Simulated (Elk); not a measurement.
# Second-order optical response of BAs

How strongly does BAs double the frequency of light?

Calculated with Elk 11.2.3 (patched build); DFT, PBE, all-electron APW+lo, Dirac cores, scalar-relativistic bands, independent-particle optical response without local fields.

Most raw output is cut from this account.

## (1) Starting point

The structure is cubic, space group F-43m (No. 216). Conventional cell: a = 4.777 Å, b = 4.777 Å, c = 4.777 Å, α = 90.00°, β = 90.00°, γ = 90.00°. Nearest to As lie 4 B at 2.07 Å. Nearest to B lie 4 As at 2.07 Å. Farther neighbours are not listed.

## (2) Ground state

The self-consistent density comes first; it also tells whether there is a gap, which decides the occupations and the need for a Drude term.

This step: DFT, PBE, all-electron APW+lo, Dirac cores, scalar-relativistic bands, ground state (Elk 11.2.3 (patched build)).

The input, elk.in:

```
tasks
  0
  120

xctype
  20

nempty
  14

lorbcnd
  .true.

rgkmax
  7.0

swidth
  0.0018375

maxscl
  100

epsengy
  1e-05

sppath
  './'

avec
  0.000000000000 4.513610848669 4.513610848669
  4.513610848669 0.000000000000 4.513610848669
  4.513610848669 4.513610848669 0.000000000000

atoms
  2
  'As.in'
  1
  0.750000000000 0.750000000000 0.750000000000   0.000 0.000 0.000
  'B.in'
  1
  0.000000000000 0.000000000000 0.000000000000   0.000 0.000 0.000

ngridk
  12 12 12
```

On the command line:

```sh
> OMP_NUM_THREADS=4 elk
```

Elapsed: 23 s, on 4 threads of Arm Neoverse V1, shared host; peak memory 0.09 GiB.

This step gave:

| Quantity | Value |
| --- | --- |
| total energy | -2286 Ha |
| Fermi energy | 8.502 eV |
| DOS at the Fermi level | 1.46e-6 states/eV/cell |
| gap on the k-mesh | 1.196 eV |
| direct gap on the mesh | 3.281 eV |

There is a gap, 1.20 eV on this mesh (points off the mesh can give less).

## (3) Independent particles

The spectrum is a sum over vertical transitions between filled and empty bands at the fixed density, so many empty bands are needed.

This step: DFT, PBE, all-electron APW+lo, Dirac cores, scalar-relativistic bands, independent-particle optical response without local fields (Elk 11.2.3 (patched build)).

elk.in, as its differences from that of step 2:

```diff
@@ -1,4 +1,6 @@
 tasks
-  0
-  120
+  121
+
+optcomp
+  1 1
 
@@ -17,9 +19,7 @@
 swidth
-  0.0018375
+  0.0036749
 
-maxscl
-  100
-
-epsengy
-  1e-05
+wplot
+  400 100 0
+  0.0 0.80849
```

On the command line:

```sh
> OMP_NUM_THREADS=4 elk
```

Run time: 2.3 s. Hardware: 4 threads; peak memory 0.04 GiB.

This step gave:

- electronic dielectric constant ε∞, mean over x, y and z (by symmetry where fewer were run): 10.07
- main peak of Im epsilon, first axis: 5.547 eV

The Im ε, E ∥ x has structure finer than the step of the table below, so its rows give means over 0.5 eV, whole bins alone (the curve runs from 0 to 21.9 eV). Peaks (eV: height): 5.56: 42.7, 6.55: 27.2.

Values under the direct gap are tails of Lorentzian lines. Table of Im ε, E ∥ x by photon energy; means over each step:

photon energy (eV), Im ε, E ∥ x and a bar:
```
      0.5        0.0 
      1.0        0.1 
      1.5        0.1 
      2.0        0.2 
      2.5        0.3 
      3.0        0.8 #
      3.5        4.1 ####
      4.0        9.6 #########
      4.5       13.0 #############
      5.0       18.2 ##################
      5.5       30.9 ##############################
      6.0       15.1 ###############
      6.5       21.5 #####################
      7.0       10.8 ###########
      7.5        7.4 #######
      8.0        5.0 #####
      8.5        4.0 ####
      9.0        5.1 #####
      9.5        3.1 ###
     10.0        2.3 ##
     10.5        1.4 #
     11.0        1.6 ##
     11.5        1.8 ##
     12.0        1.5 #
     12.5        1.4 #
     13.0        1.0 #
     13.5        1.1 #
     14.0        1.1 #
     14.5        0.7 #
     15.0        0.7 #
     15.5        0.7 #
     16.0        0.5 
     16.5        0.6 #
     17.0        0.5 
     17.5        0.5 
     18.0        0.4 
     18.5        0.4 
     19.0        0.4 
     19.5        0.3 
     20.0        0.3 
     20.5        0.2 
     21.0        0.2 
     21.5        0.2
```

## (4) Second-harmonic generation

χ(2) couples two photons to one and vanishes in a crystal with a centre of inversion.

This step: DFT, PBE, all-electron APW+lo, Dirac cores, scalar-relativistic bands, independent-particle second-harmonic generation (Elk 11.2.3 (patched build)).

elk.in, as its differences from that of step 3:

```diff
@@ -1,6 +1,6 @@
 tasks
-  121
+  125
 
 optcomp
-  1 1
+  1 2 3
 
@@ -19,7 +19,7 @@
 swidth
-  0.0036749
+  0.0018375
 
 wplot
-  400 100 0
-  0.0 0.80849
+  240 100 0
+  0.0 0.2205
```

On the command line:

```sh
> OMP_NUM_THREADS=4 elk
```

The job ended after 2.5 s (4 threads; peak memory 0.04 GiB).

Read-outs, printed or worked out from the files:

* largest chi(2) component at low energy: 37.67 pm/V
* largest chi(2) at a resonance: 470.5 pm/V

The |χ(2)(−2ω;ω,ω)|, xyz by pump photon energy:

| pump photon energy (eV) | \|χ(2)(−2ω;ω,ω)\|, xyz (pm/V) |
| --- | --- |
| 0.25 | 38.4 |
| 0.50 | 40.8 |
| 0.75 | 45.5 |
| 1.00 | 53.6 |
| 1.25 | 67.9 |
| 1.50 | 95.9 |
| 1.75 | 240 |
| 2.00 | 383 |
| 2.25 | 165 |
| 2.50 | 284 |
| 2.75 | 274 |
| 3.00 | 363 |
| 3.25 | 332 |
| 3.50 | 298 |
| 3.75 | 285 |
| 4.00 | 72.1 |
| 4.25 | 85.0 |
| 4.50 | 96.7 |
| 4.75 | 96.5 |
| 5.00 | 35.6 |
| 5.25 | 46.1 |
| 5.50 | 92.8 |
| 5.75 | 64.5 |

## (5) What came out

```
electronic dielectric constant ε∞, mean over x, y and z (by symmetry where fewer were run) (independent particles) : 10.1
main peak of Im epsilon, first axis                                                                                : 5.55 eV
largest chi(2) component at low energy (second-harmonic generation, xyz)                                           : 37.7 pm/V
```

**Reading.** The largest component at low energy is 37.7 pm/V; the highest resonance of the components run reaches 470 pm/V on the program's fine grid, a height that hangs on mesh and broadening. Excitons and phonon-assisted transitions are missing, and so are local fields; PBE gaps are as a rule too small, which pulls the onset down and ε∞ up. The sum runs over mesh points, so small or evenly spaced maxima can still be ripples of the mesh. These are independent-particle sums without local fields or excitons, and a gap that is too small makes χ(2) too large.

[Machine, clock and banner lines and Python warnings are left out of the logs.]

[Logs are printed without paths, hosts, clocks, repeated set-up lines and the standing remarks that a program may print on its own settings, such as how far it seeks lower states.]

[Hosts, paths, dates, database ids (printed as entryN), source tags and the programs' standing remarks are cut or masked in the printed files.]
